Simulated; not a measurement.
# Co_Li (+1) in a 54-atom cell of LiF (Fm-3m)

Aim: the structure, spin and electronic states of Co_Li in LiF (Fm-3m) with charge +1. The model is a cell of 54 host atoms with 1 Li taken out and 1 Co put in.

Program: an electronic-structure code. Level of theory: plane-wave PAW DFT, PBEsol; relaxation and single points of a defect supercell at fixed charge in a uniform background. Results are calculated unless marked as measured.

## Step 1: The starting structure

The cell holds 54 atoms: 26 Li, 27 F and 1 Co. Cell: a = 8.499 Å, b = 8.499 Å, c = 8.499 Å, α = 60.0°, β = 60.0°, γ = 60.0°. It derives from LiF (space group Fm-3m). Nearest the centre at fractional (0.667, 0.667, 0.333): Co51 at 0.00 Å, F28 at 2.00 Å, F34 at 2.00 Å, F32 at 2.00 Å, F44 at 2.00 Å, F46 at 2.00 Å, F50 at 2.00 Å, Li13 at 2.83 Å. The cell carries charge +1.

Known beforehand: the electronic dielectric constant, 2.09, and the static one, 9.46, from a response run on this crystal (DFPT, PBEsol) at that run's own cell.

The cell's shortest repeat is 8.5 Å.

Spin is on, and the cell's moment is fixed at 1 μB.

## Step 2: Geometry, PBEsol

Each atom starts 0.05 Å or so off its site in a random direction: a symmetric start keeps its symmetry, and would miss off-centre moves and Jahn–Teller distortions. Forces are taken at one point at (¼, ¼, ¼). The cell holds 1 electron fewer than the neutral one, with a uniform background that keeps it neutral on the whole. The electron count is odd, so at least one spin is unpaired; this run locks the moment at 1 μB.

A first try with fixed occupations did not converge (80 cycles in all, 68 s). This run has a Fermi–Dirac width of 0.01 eV.

qp1_M1.relax_smeared/input.yaml

```yaml
crystal:
  lattice:
    - [0.0, 6.00988155, 6.00988155]
    - [6.00988155, 0.0, 6.00988155]
    - [6.00988155, 6.00988155, 0.0]
  atoms:
    - { symbol: Li, position: [0.0, 0.0, 0.0] }
    - { symbol: F, position: [0.16666667, 0.16666667, 0.16666667] }
    - { symbol: Li, position: [0.0, 0.0, 0.33333333] }
    - { symbol: F, position: [0.16666667, 0.16666667, 0.5] }
    - { symbol: Li, position: [0.0, 0.0, 0.66666667] }
    - { symbol: F, position: [0.16666667, 0.16666667, 0.83333333] }
    - { symbol: Li, position: [0.0, 0.33333333, 0.0] }
    - { symbol: F, position: [0.16666667, 0.5, 0.16666667] }
    - { symbol: Li, position: [0.0, 0.33333333, 0.33333333] }
    - { symbol: F, position: [0.16666667, 0.5, 0.5] }
    - { symbol: Li, position: [0.0, 0.33333333, 0.66666667] }
    - { symbol: F, position: [0.16666667, 0.5, 0.83333333] }
    - { symbol: Li, position: [0.0, 0.66666667, 0.0] }
    - { symbol: F, position: [0.16666667, 0.83333333, 0.16666667] }
    - { symbol: Li, position: [0.0, 0.66666667, 0.33333333] }
    - { symbol: F, position: [0.16666667, 0.83333333, 0.5] }
    - { symbol: Li, position: [0.0, 0.66666667, 0.66666667] }
    - { symbol: F, position: [0.16666667, 0.83333333, 0.83333333] }
    - { symbol: Li, position: [0.33333333, 0.0, 0.0] }
    - { symbol: F, position: [0.5, 0.16666667, 0.16666667] }
    - { symbol: Li, position: [0.33333333, 0.0, 0.33333333] }
    - { symbol: F, position: [0.5, 0.16666667, 0.5] }
    - { symbol: Li, position: [0.33333333, 0.0, 0.66666667] }
    - { symbol: F, position: [0.5, 0.16666667, 0.83333333] }
    - { symbol: Li, position: [0.33333333, 0.33333333, 0.0] }
    - { symbol: F, position: [0.5, 0.5, 0.16666667] }
    - { symbol: Li, position: [0.33333333, 0.33333333, 0.33333333] }
    - { symbol: F, position: [0.5, 0.5, 0.5] }
    - { symbol: Li, position: [0.33333333, 0.33333333, 0.66666667] }
    - { symbol: F, position: [0.5, 0.5, 0.83333333] }
    - { symbol: Li, position: [0.33333333, 0.66666667, 0.0] }
    - { symbol: F, position: [0.5, 0.83333333, 0.16666667] }
    - { symbol: Li, position: [0.33333333, 0.66666667, 0.33333333] }
    - { symbol: F, position: [0.5, 0.83333333, 0.5] }
    - { symbol: Li, position: [0.33333333, 0.66666667, 0.66666667] }
    - { symbol: F, position: [0.5, 0.83333333, 0.83333333] }
    - { symbol: Li, position: [0.66666667, 0.0, 0.0] }
    - { symbol: F, position: [0.83333333, 0.16666667, 0.16666667] }
    - { symbol: Li, position: [0.66666667, 0.0, 0.33333333] }
    - { symbol: F, position: [0.83333333, 0.16666667, 0.5] }
    - { symbol: Li, position: [0.66666667, 0.0, 0.66666667] }
    - { symbol: F, position: [0.83333333, 0.16666667, 0.83333333] }
    - { symbol: Li, position: [0.66666667, 0.33333333, 0.0] }
    - { symbol: F, position: [0.83333333, 0.5, 0.16666667] }
    - { symbol: Li, position: [0.66666667, 0.33333333, 0.33333333] }
    - { symbol: F, position: [0.83333333, 0.5, 0.5] }
    - { symbol: Li, position: [0.66666667, 0.33333333, 0.66666667] }
    - { symbol: F, position: [0.83333333, 0.5, 0.83333333] }
    - { symbol: Li, position: [0.66666667, 0.66666667, 0.0] }
    - { symbol: F, position: [0.83333333, 0.83333333, 0.16666667] }
    - { symbol: Co, position: [0.66666667, 0.66666667, 0.33333333], spin: 1.0 }
    - { symbol: F, position: [0.83333333, 0.83333333, 0.5] }
    - { symbol: Li, position: [0.66666667, 0.66666667, 0.66666667] }
    - { symbol: F, position: [0.83333333, 0.83333333, 0.83333333] }
  host:
    repeats: [3, 3, 3]
    atoms:
      - { symbol: Li, position: [0.0, 0.0, 0.0] }
      - { symbol: F, position: [0.5, 0.5, 0.5] }
total_charge: 1
basis:
  ecutwfc: 420
  xc_grid: 2
hamiltonian:
  xc: pbesol
  pseudopotentials: { kind: paw, paw: { folder: soft_1 }, xc_functional: pbe }
kpoints:
  mp_grid: { grid: [1, 1, 1], shift: [0.25, 0.25, 0.25] }
magnetization:
  spin_polarized: true
  initial_magnetization: 1
  spin_locking: { lock_magnetization: hard }
scf:
  occupations: { method: fermi_dirac, width: 0.01 }
  max_iter: 80
output:
  forces: true
  charged_corrections:
    epsilon: 2.09
    static_epsilon: 9.46
    defect_position: [0.666667, 0.666667, 0.333333]
relax:
  f_tol: 0.02
  max_steps: 80
  random_displacement: { amplitude: 0.05, seed: 2317 }
checkpoint:
  write: "../qp1_M1.relax_smeared.run"
  compress: false
  write_wavefunctions: true
  write_every: 100000
```

Launch:

```
$ dft run input.yaml --threads 4 --pin off --max-ram 7536MiB --backend cpu --events-out ev --progress --plain --runs-dir out
```

Numbers of over 12 decimals in the logs are rounded to 6 here.

What it wrote:

```text
[... repeated set-up lines and file paths are left out, and long positions are rounded to six places ...]
Engine: dft, aarch64-unknown-linux-gnu
Pseudopotentials: kind: paw
Pseudopotential: Li, paw, valence charge 3, recommended cutoff 420 eV (normal), soft_1/Li.paw
Pseudopotential: F, paw, valence charge 7, recommended cutoff 420 eV (normal), soft_1/F.paw
Pseudopotential: Co, paw, valence charge 17, recommended cutoff 420 eV (normal), soft_1/Co.paw
Functional definition: PBEsol
  exchange = pbesol_x
  correlation = pbesol_c
Crystal: 54 atoms, lattice volume = 434.138 Å³
Basis set: ecut = 420 eV, 8441 PW (Γ), exchange–correlation on 120×120×120 points (8 copies of the dense FFT grid, shifted against one another)
Bands: 196, of which v1, the nominal top of the filled ones, is band 142 counted from 1 (141 counted from 0)
Symmetry: 1 space group operations
k-points: 1
Non-local potential: Li, projectors of the file, l = 0: 3, l = 1: 2, l = 2: 1
Non-local potential: F, projectors of the file, l = 0: 2, l = 1: 2, l = 2: 1
Non-local potential: Co, projectors of the file, l = 0: 3, l = 1: 2, l = 2: 3, l = 3: 1
PAW form: soft (Blöchl's): semilocal exchange-correlation on the pseudo side does not see the compensation charge
PAW frozen core: F, regenerated for the run's functional, and the local potential with it (the file was generated under x = pbe(κ = 0.804, μ = 0.219515), c = pbe(β = 0.066725))
PAW frozen core: Co, regenerated for the run's functional, and the local potential with it (the file was generated under x = pbe(κ = 0.804, μ = 0.219515), c = pbe(β = 0.066725))
PAW one-centre angular grid: Li, 110 points (default); XC on 64 Gauss nodes
PAW one-centre angular grid: F, 110 points (default); XC on 64 Gauss nodes
PAW one-centre angular grid: Co, 590 points (default); XC on 64 Gauss nodes
Initial density: superposition of atomic densities (chi_scale 0.1, normalization cell, long waves kept (reshape's long-wave potential 0.75 eV rms))
Starting moments: Σ|m| = 1 μB on 1 of 54 sites
Initial wavefunctions: pseudopotential atomic-orbital guess
Functional: x = pbesol(κ = 0.804, μ = 0.123457), c = pbesol(β = 0.046)
SCF iter   1: F=—  HF=-32088.304220 eV  |F-HF|=—  |Δ(HF+E_count)|=         —  Δρ=1.51e-1 (↑1.09e-1 ↓1.51e-1)  dr2=2.72e2  dr2_m=1.93e0  M=1.000 μB ∫|m|=1.077 μB  β_m=0.30  ethr=3.10e-3  ⟨swp⟩=5.5  Hψ=1628  notcnv=0  defer=43
preconditioner: auto → Kerker (q_TF=auto, 2.540 Å⁻¹)  [metal: Δε(μ)=0.015 eV  Ē_g=18.865 eV  σ=0.010 eV  W_gap=0.36  n_scr=112 (ndim 8)  ℏωp=26.6 eV  f_vac=0.000  D(μ)=44.62/eV (n_scr^D=608)]
spin=Collinear: Kerker preconditioning applied to the charge; magnetization (m = ρ↑ − ρ↓) channel mixes plain (no charge-response kernel on spin).
SCF iter   2: F=—  HF=-32070.442983 eV  |F-HF|=—  |Δ(HF+E_count)|=    1.79e1  Δρ=3.95e-2 (↑3.95e-2 ↓3.89e-2)  dr2=2.96e1  dr2_m=2.08e-1  M=1.000 μB ∫|m|=1.152 μB  β_m=0.33  ethr=3.10e-3  ⟨swp⟩=3.0  Hψ=1052  notcnv=0  defer=88
SCF iter   3: F=—  HF=-32066.100123 eV  |F-HF|=—  |Δ(HF+E_count)|=    4.34e0  Δρ=1.97e-2 (↑1.93e-2 ↓1.97e-2)  dr2=5.90e0  dr2_m=7.48e-2  M=1.000 μB ∫|m|=1.059 μB  β_m=0.45  ethr=3.10e-3  ⟨swp⟩=2.5  Hψ=638  notcnv=0  defer=92
SCF iter   4: F=—  HF=-32065.137037 eV  |F-HF|=—  |Δ(HF+E_count)|=   9.63e-1  Δρ=1.07e-2 (↑9.91e-3 ↓1.07e-2)  dr2=9.44e-1  dr2_m=6.08e-2  M=1.000 μB ∫|m|=1.052 μB  β_m=0.52  ethr=2.09e-3  ⟨swp⟩=2.5  Hψ=749  notcnv=0  defer=95
SCF iter   5: F=—  HF=-32065.899476 eV  |F-HF|=—  |Δ(HF+E_count)|=   7.62e-1  Δρ=9.28e-3 (↑6.39e-3 ↓9.28e-3)  dr2=6.30e-1  dr2_m=1.32e-2  M=1.000 μB ∫|m|=1.049 μB  β_m=0.65  ethr=3.33e-4  ⟨swp⟩=2.5  Hψ=751  notcnv=0  defer=95
SCF iter   6: F=—  HF=-32066.211496 eV  |F-HF|=—  |Δ(HF+E_count)|=   3.12e-1  Δρ=4.52e-3 (↑3.07e-3 ↓4.52e-3)  dr2=2.05e-1  dr2_m=7.23e-3  M=1.000 μB ∫|m|=1.046 μB  β_m=0.61  ethr=2.23e-4  ⟨swp⟩=2.5  Hψ=637  notcnv=0  defer=95
SCF iter   7: F=—  HF=-32066.710848 eV  |F-HF|=—  |Δ(HF+E_count)|=         —  Δρ=1.30e-2 (↑1.30e-2 ↓1.07e-2)  dr2=7.22e-2  dr2_m=5.22e-1  M=1.000 μB ∫|m|=1.283 μB  β_m=1.00  ethr=7.23e-5  ⟨swp⟩=2.5  Hψ=769  notcnv=0  defer=95
Mixer restart at iter 7: flushing history
SCF iter   8: F=—  HF=-32066.323671 eV  |F-HF|=—  |Δ(HF+E_count)|=   3.87e-1  Δρ=1.91e-3 (↑1.71e-3 ↓1.91e-3)  dr2=2.25e-2  dr2_m=2.74e-3  M=1.000 μB ∫|m|=1.315 μB  β_m=0.61  ethr=1.77e-5  ⟨swp⟩=3.0  Hψ=763  notcnv=0  defer=95
SCF iter   9: F=—  HF=-32066.319325 eV  |F-HF|=—  |Δ(HF+E_count)|=   4.35e-3  Δρ=7.08e-4 (↑6.78e-4 ↓7.08e-4)  dr2=4.40e-3  dr2_m=4.24e-4  M=1.000 μB ∫|m|=1.317 μB  β_m=0.59  ethr=7.96e-6  ⟨swp⟩=3.0  Hψ=690  notcnv=0  defer=95
SCF iter  10: F=—  HF=-32066.318429 eV  |F-HF|=—  |Δ(HF+E_count)|=   8.96e-4  Δρ=3.81e-4 (↑2.74e-4 ↓3.81e-4)  dr2=7.18e-4  dr2_m=1.58e-4  M=1.000 μB ∫|m|=1.318 μB  β_m=0.71  ethr=1.56e-6  ⟨swp⟩=2.0  Hψ=686  notcnv=0  defer=95
SCF iter  11: F=—  HF=-32066.318484 eV  |F-HF|=—  |Δ(HF+E_count)|=         —  Δρ=2.00e-4 (↑2.00e-4 ↓1.98e-4)  dr2=3.56e-4  dr2_m=2.95e-5  M=1.000 μB ∫|m|=1.320 μB  β_m=1.00  ethr=2.54e-7  ⟨swp⟩=2.0  Hψ=679  notcnv=0  defer=95
Mixer restart at iter 11: flushing history
SCF iter  12: F=—  HF=-32067.901749 eV  |F-HF|=—  |Δ(HF+E_count)|=         —  Δρ=1.53e-2 (↑1.53e-2 ↓1.36e-2)  dr2=8.18e-2  dr2_m=8.02e-1  M=1.000 μB ∫|m|=2.119 μB  β_m=1.00  ethr=1.77e-5  ⟨swp⟩=4.0  Hψ=921  notcnv=0  defer=95
Mixer restart at iter 12: flushing history
SCF iter  13: F=—  HF=-32066.379527 eV  |F-HF|=—  |Δ(HF+E_count)|=         —  Δρ=1.39e-2 (↑1.39e-2 ↓1.33e-2)  dr2=1.33e-1  dr2_m=6.74e-1  M=1.000 μB ∫|m|=1.352 μB  β_m=0.71  ethr=1.77e-5  ⟨swp⟩=4.0  Hψ=940  notcnv=0  defer=95
Mixer restart at iter 13: flushing history
SCF iter  14: F=—  HF=-32066.331942 eV  |F-HF|=—  |Δ(HF+E_count)|=   4.76e-2  Δρ=5.96e-3 (↑5.96e-3 ↓3.75e-3)  dr2=4.87e-2  dr2_m=7.83e-2  M=1.000 μB ∫|m|=1.329 μB  β_m=0.84  ethr=1.77e-5  ⟨swp⟩=3.0  Hψ=759  notcnv=0  defer=95
SCF iter  15: F=—  HF=-32066.380656 eV  |F-HF|=—  |Δ(HF+E_count)|=   4.87e-2  Δρ=5.41e-3 (↑3.82e-3 ↓5.41e-3)  dr2=1.90e-1  dr2_m=1.11e-2  M=1.000 μB ∫|m|=1.319 μB  β_m=0.65  ethr=1.72e-5  ⟨swp⟩=3.0  Hψ=759  notcnv=0  defer=95
SCF iter  16: F=—  HF=-32066.320009 eV  |F-HF|=—  |Δ(HF+E_count)|=   6.06e-2  Δρ=9.20e-4 (↑9.20e-4 ↓8.20e-4)  dr2=6.08e-3  dr2_m=6.29e-4  M=1.000 μB ∫|m|=1.321 μB  β_m=0.58  ethr=1.72e-5  ⟨swp⟩=3.0  Hψ=754  notcnv=0  defer=95
SCF iter  17: F=—  HF=-32066.318370 eV  |F-HF|=—  |Δ(HF+E_count)|=   1.64e-3  Δρ=1.64e-4 (↑1.58e-4 ↓1.64e-4)  dr2=1.92e-4  dr2_m=4.11e-5  M=1.000 μB ∫|m|=1.320 μB  β_m=0.72  ethr=2.15e-6  ⟨swp⟩=2.0  Hψ=629  notcnv=0  defer=95
[...]
relax step   9: F+E_penalty+E_count = -32066.90596545 eV  Δ(F+E_penalty+E_count) = -7.948e-5 eV  max|allowed force component| = 8.034e-3 eV/Å  Δτ_max = 0.0037 Å  (7 SCF iters, accepted)
relax step  10: F+E_penalty+E_count = -32066.90601351 eV  Δ(F+E_penalty+E_count) = -4.806e-5 eV  max|allowed force component| = 8.706e-3 eV/Å  Δτ_max = 0.0021 Å  (7 SCF iters, accepted)
relax step  11: F+E_penalty+E_count = -32066.90616105 eV  Δ(F+E_penalty+E_count) = -1.475e-4 eV  max|allowed force component| = 1.111e-2 eV/Å  Δτ_max = 0.0087 Å  (8 SCF iters, accepted)
SCF iter   1: F=—  HF=-32066.905568 eV  |F-HF|=—  |Δ(HF+E_count)|=         —  Δρ=1.02e-3 (↑1.02e-3 ↓5.71e-4)  dr2=1.63e-3  dr2_m=1.30e-3  M=1.000 μB ∫|m|=1.284 μB  β_m=0.65  ethr=5.81e-6  ⟨swp⟩=5.0  Hψ=1034  notcnv=0  defer=98
SCF iter   2: F=—  HF=-32066.906159 eV  |F-HF|=—  |Δ(HF+E_count)|=   5.91e-4  Δρ=4.34e-4 (↑4.34e-4 ↓2.84e-4)  dr2=3.04e-4  dr2_m=3.10e-4  M=1.000 μB ∫|m|=1.283 μB  β_m=0.65  ethr=5.75e-7  ⟨swp⟩=2.0  Hψ=740  notcnv=0  defer=98
SCF iter   3: F=—  HF=-32066.906284 eV  |F-HF|=—  |Δ(HF+E_count)|=   1.25e-4  Δρ=2.31e-4 (↑2.31e-4 ↓1.46e-4)  dr2=1.69e-4  dr2_m=8.37e-5  M=1.000 μB ∫|m|=1.283 μB  β_m=0.64  ethr=1.08e-7  ⟨swp⟩=2.0  Hψ=679  notcnv=0  defer=98
SCF iter   4: F=—  HF=-32066.906262 eV  |F-HF|=—  |Δ(HF+E_count)|=   2.15e-5  Δρ=8.48e-5 (↑7.01e-5 ↓8.48e-5)  dr2=1.10e-5  dr2_m=1.31e-5  M=1.000 μB ∫|m|=1.283 μB  β_m=0.82  ethr=5.97e-8  ⟨swp⟩=2.0  Hψ=678  notcnv=0  defer=99
SCF iter   5: F=—  HF=-32066.906285 eV  |F-HF|=—  |Δ(HF+E_count)|=   2.22e-5  Δρ=2.92e-5 (↑2.75e-5 ↓2.92e-5)  dr2=7.52e-6  dr2_m=1.17e-7  M=1.000 μB ∫|m|=1.283 μB  β_m=0.79  ethr=3.90e-9  ⟨swp⟩=2.5  Hψ=815  notcnv=0  defer=100
SCF iter   6: F=—  HF=-32066.906284 eV  |F-HF|=—  |Δ(HF+E_count)|=   5.43e-7  Δρ=1.78e-5 (↑1.78e-5 ↓1.57e-5)  dr2=2.36e-6  dr2_m=5.28e-8  M=1.000 μB ∫|m|=1.283 μB  β_m=0.70  ethr=2.66e-9  ⟨swp⟩=2.0  Hψ=678  notcnv=0  defer=99
SCF iter   7: F=—  HF=-32066.906283 eV  |F-HF|=—  |Δ(HF+E_count)|=   9.61e-7  Δρ=6.38e-6 (↑6.38e-6 ↓5.17e-6)  dr2=2.36e-7  dr2_m=2.40e-8  M=1.000 μB ∫|m|=1.283 μB  β_m=0.85  ethr=8.32e-10  ⟨swp⟩=2.0  Hψ=675  notcnv=0  defer=99
iter 8 did not close the SCF: its close was put off for a magnetic moment that had not settled (scf_convergence_deferred on its scf_iter line)
SCF iter   8: F=-32066.906283 eV  HF=-32066.906283 eV  |F-HF|=3.37e-8  |Δ(HF+E_count)|=   5.44e-8  Δρ=3.27e-6 (↑3.27e-6 ↓1.89e-6)  dr2=4.34e-8  dr2_m=6.79e-9  M=1.000 μB ∫|m|=1.283 μB  β_m=0.77  ethr=3.53e-11  ⟨swp⟩=1.5  Hψ=1076  notcnv=0
SCF iter   9: F=-32066.906283 eV  HF=-32066.906283 eV  |F-HF|=2.07e-9  |Δ(HF+E_count)|=   4.52e-9  Δρ=1.28e-6 (↑1.28e-6 ↓5.29e-7)  dr2=3.75e-9  dr2_m=1.26e-9  M=1.000 μB ∫|m|=1.283 μB  ethr=1.53e-11  ⟨swp⟩=1.0  Hψ=1075  notcnv=0
SCF 12 converged in 9 iterations: F = -32066.906283 eV  dr2 = 3.75e-9
relax step  12: F+E_penalty+E_count = -32066.90628299 eV  Δ(F+E_penalty+E_count) = -1.219e-4 eV  max|allowed force component| = 1.533e-2 eV/Å  Δτ_max = 0.0111 Å  (9 SCF iters, accepted)
NSCF: frozen V_eff on 1 k-points
the band table was solved once a step of the walk had ended and its energy, with any forces and stress, was formed, with the checks that follow a solve (1649 applications of the Hamiltonian). They found nothing against the state; [...]
SCF converged after 9 iterations
Stability checked in part: among states of this total moment the steps that led to this state did not find it unstable. No probe was made; neither looks for a lower state of another moment (fixed_total_moment; see scf.lower_state_search)
Magnetization: 1.0000 μB (142.0000 up, 141.0000 down)
Absolute magnetization: 1.4658 μB (∫|ρ↑−ρ↓|, with the PAW one-centre terms)
Spin contamination: 0.4331 ħ² per cell (⟨S²⟩ above its minimum at these occupations)
Per-site moments (μB) at R_I (Å): [(0.000281714, 0.813245), (0.000189689, 0.807790), (-3.111822570942897e-6, 0.826884), [... 51 left out ...]
Free energy (F): -32066.906283 eV
Harris-Foulkes:  -32066.906283 eV  (|F-HF|=2.07e-9)
Internal energy: -32066.906283 eV  (E = F + TS)
E sigma→0 (E₀):  -32066.906283 eV
Fermi energy:    5.245544 (↑ 5.189803, ↓ 5.590405) eV
--- Per-component energies (eV) ---
  E_band       = -3434.503565
  E_kinetic    = 6086.028320
  E_local      = -21933.015234  (includes V_loc(G=0)·N_el)
  E_nonlocal   = 2303.636777
  E_hartree    = 8076.806409
  E_xc         = -2389.084900
  E_vxc        = -3086.121792  (∫ρ·V_xc dr)
  E_paw        = -7485.585026  (= ΣΔE_a)
  E_vpaw       = -2958.669548  (= ΣTr[D̂ρ^β])
  E_aug_tail   = 0.025954  (compensation charges beyond the density's cutoff)
  E_ewald      = -16727.052955
  E_core_change = 1.334371  (= ΣΔE_core)
  E_smearing   = -0.000000  (= −TS)
  E_closure    = 0.000000  (closes the sum)
  E_deformation_potential = 16.118762  (in the stress; not in F)
  Σ components = -32066.906283   (vs F -32066.906283, Δ=0.00e0)
--- Forces (eV/Å), atoms counted from 1 ---
  atom   1  Li    -0.00241019     0.00081616     0.00609372
  atom   2  F     -0.00105553    -0.00219865    -0.00008083
  [... 25 atoms left out ...]
  atom  28  F     -0.00115673    -0.00035561     0.00609777
  [... 3 atoms left out ...]
  atom  32  F     -0.00075697     0.00623894     0.00172631
  [... 1 atom left out ...]
  atom  34  F      0.00265273     0.00094404     0.00085166
  atom  35  Li    -0.00193249    -0.00030991    -0.00184996
  [... 8 atoms left out ...]
  atom  44  F      0.00009932     0.00010956    -0.00066801
  [... 1 atom left out ...]
  atom  46  F     -0.00057788    -0.00483373     0.00114548
  atom  47  Li    -0.00072672    -0.00040080     0.00025671
  [... 2 atoms left out ...]
  atom  50  F      0.00007302    -0.00134911    -0.00273835
  atom  51  Co     0.00313447     0.00009773    -0.00395244
  [... 1 atom left out ...]
  atom  53  Li    -0.00242858     0.00235446    -0.00127771
  [... 1 atom left out ...]
  max |Σ_I F_I| component: 7.08e-7 eV/Å
--- Charged-cell corrections in eV (Makov–Payne, q = +1.000 e, ε = 9.460) ---
  F (periodic)     = -32066.906283  (uncorrected; the corrections below are reported, never added to it)
  E_corr1          = +0.290309  (monopole, q²α_M/2εL)
  F Makov-Payne    = -32066.615974  (F + E_corr1; no measured alignment; for a localised charge, not one spread in a band: unchecked)
  no potential alignment in this run, which stands beside a crystal: run the host's input off dft write-host-input, and read the two finished runs by dft place-levels (neither reads a slab, a wire or a sheet, whose cell leaves a vacuum)
--- Band table (eV) ---
  k-point 0 ↑: bands = ["-89.7408", "-53.5125", "-53.2154", "-52.8711", [... 188 left out ...] "18.5943", "18.8336", "18.9116", "18.9430"]
  k-point 0 ↓: bands = ["-88.6537", "-52.6825", "-52.3757", "-51.3429", [... 188 left out ...] "18.6107", "18.8397", "18.9180", "18.9530"]
--- Relaxed structure (12 steps of the walk, 12 accepted, 0 SCFs on fresh bases) ---
  F+E_penalty+E_count = -32066.90628299 eV   max|allowed force component| = 1.533e-2 eV/Å
  atoms:
    - { symbol: Li, position: [0.002746, 0.003079, -0.002578] }
    - { symbol: F, position: [0.164203, 0.169633, 0.165987] }
    [... 25 atoms left out ...]
    - { symbol: F, position: [0.503154, 0.503808, 0.496640] }
    [... 3 atoms left out ...]
    - { symbol: F, position: [0.495195, 0.838024, 0.162228] }
    [... 1 atom left out ...]
    - { symbol: F, position: [0.507055, 0.826432, 0.492785] }
    - { symbol: Li, position: [0.325360, 0.666258, 0.674726] }
    [... 8 atoms left out ...]
    - { symbol: F, position: [0.826837, 0.507348, 0.173657] }
    [... 1 atom left out ...]
    - { symbol: F, position: [0.838500, 0.495830, 0.504415] }
    - { symbol: Li, position: [0.669141, 0.325556, 0.674798] }
    [... 2 atoms left out ...]
    - { symbol: F, position: [0.830650, 0.830022, 0.169993] }
    - { symbol: Co, position: [0.666957, 0.666899, 0.333221] }
    [... 1 atom left out ...]
    - { symbol: Li, position: [0.669912, 0.664102, 0.674521] }
    [... 1 atom left out ...]
```

Wall time 2.6 min (4 threads of Arm Neoverse V1, shared host); peak memory 1.3 GiB; 9.5 min of CPU time.

Step by step:

```csv
step,energy less that of the first step (eV),largest force component (eV/Å)
1,0.0000,0.8261
2,-0.3482,0.6139
3,-0.5245,0.3468
4,-0.5794,0.0872
5,-0.5847,0.1149
6,-0.5874,0.0122
7,-0.5874,0.0122
8,-0.5875,0.0063
9,-0.5876,0.0080
10,-0.5876,0.0087
11,-0.5878,0.0111
12,-0.5879,0.0153
```

The atoms that moved most (Å, from the sites as typed, ahead of the random displacement, the mean shift of all atoms taken out):

```csv
atom,dx,dy,dz,length
F34,-0.087,-0.002,-0.002,0.087
F44,0.084,0.002,0.002,0.085
Li49,-0.030,-0.067,-0.001,0.074
Li9,-0.030,0.067,0.001,0.074
Li53,0.030,0.066,0.001,0.072
Li15,-0.001,0.063,0.036,0.072
Li33,0.000,-0.063,-0.035,0.072
Li47,0.000,0.063,-0.035,0.072
```

The largest force component ends at 0.0153 eV/Å, within the tolerance of 0.02 eV/Å. The energy fell by 0.59 eV, counted from the randomly displaced start.

Neighbours of Co51 at the end:

```csv
atom,distance (Å)
F34,1.918
F44,1.918
F50,1.964
F28,1.965
F46,2.060
F32,2.060
Li21,2.901
Li49,2.901
Li9,2.901
Li53,2.902
Li13,2.902
Li37,2.902
Li47,2.902
Li45,2.902
Li33,2.903
Li15,2.903
```

(Continued in part 2 of 2.)

[Logs are printed without paths, hosts, clocks, repeated set-up lines and the standing remarks that a program may print on its own settings, such as how far it seeks lower states.]

[Hosts, paths, dates, database ids (printed as entryN), source tags and the programs' standing remarks are cut or masked in the printed files.]

[A defect's name tells the site on which it was built; relaxed atoms can leave that site.]

[For some hosts the program warned that the k-mesh of the response run may be too coarse for force constants and the static dielectric constant; such warnings are not shown here.]
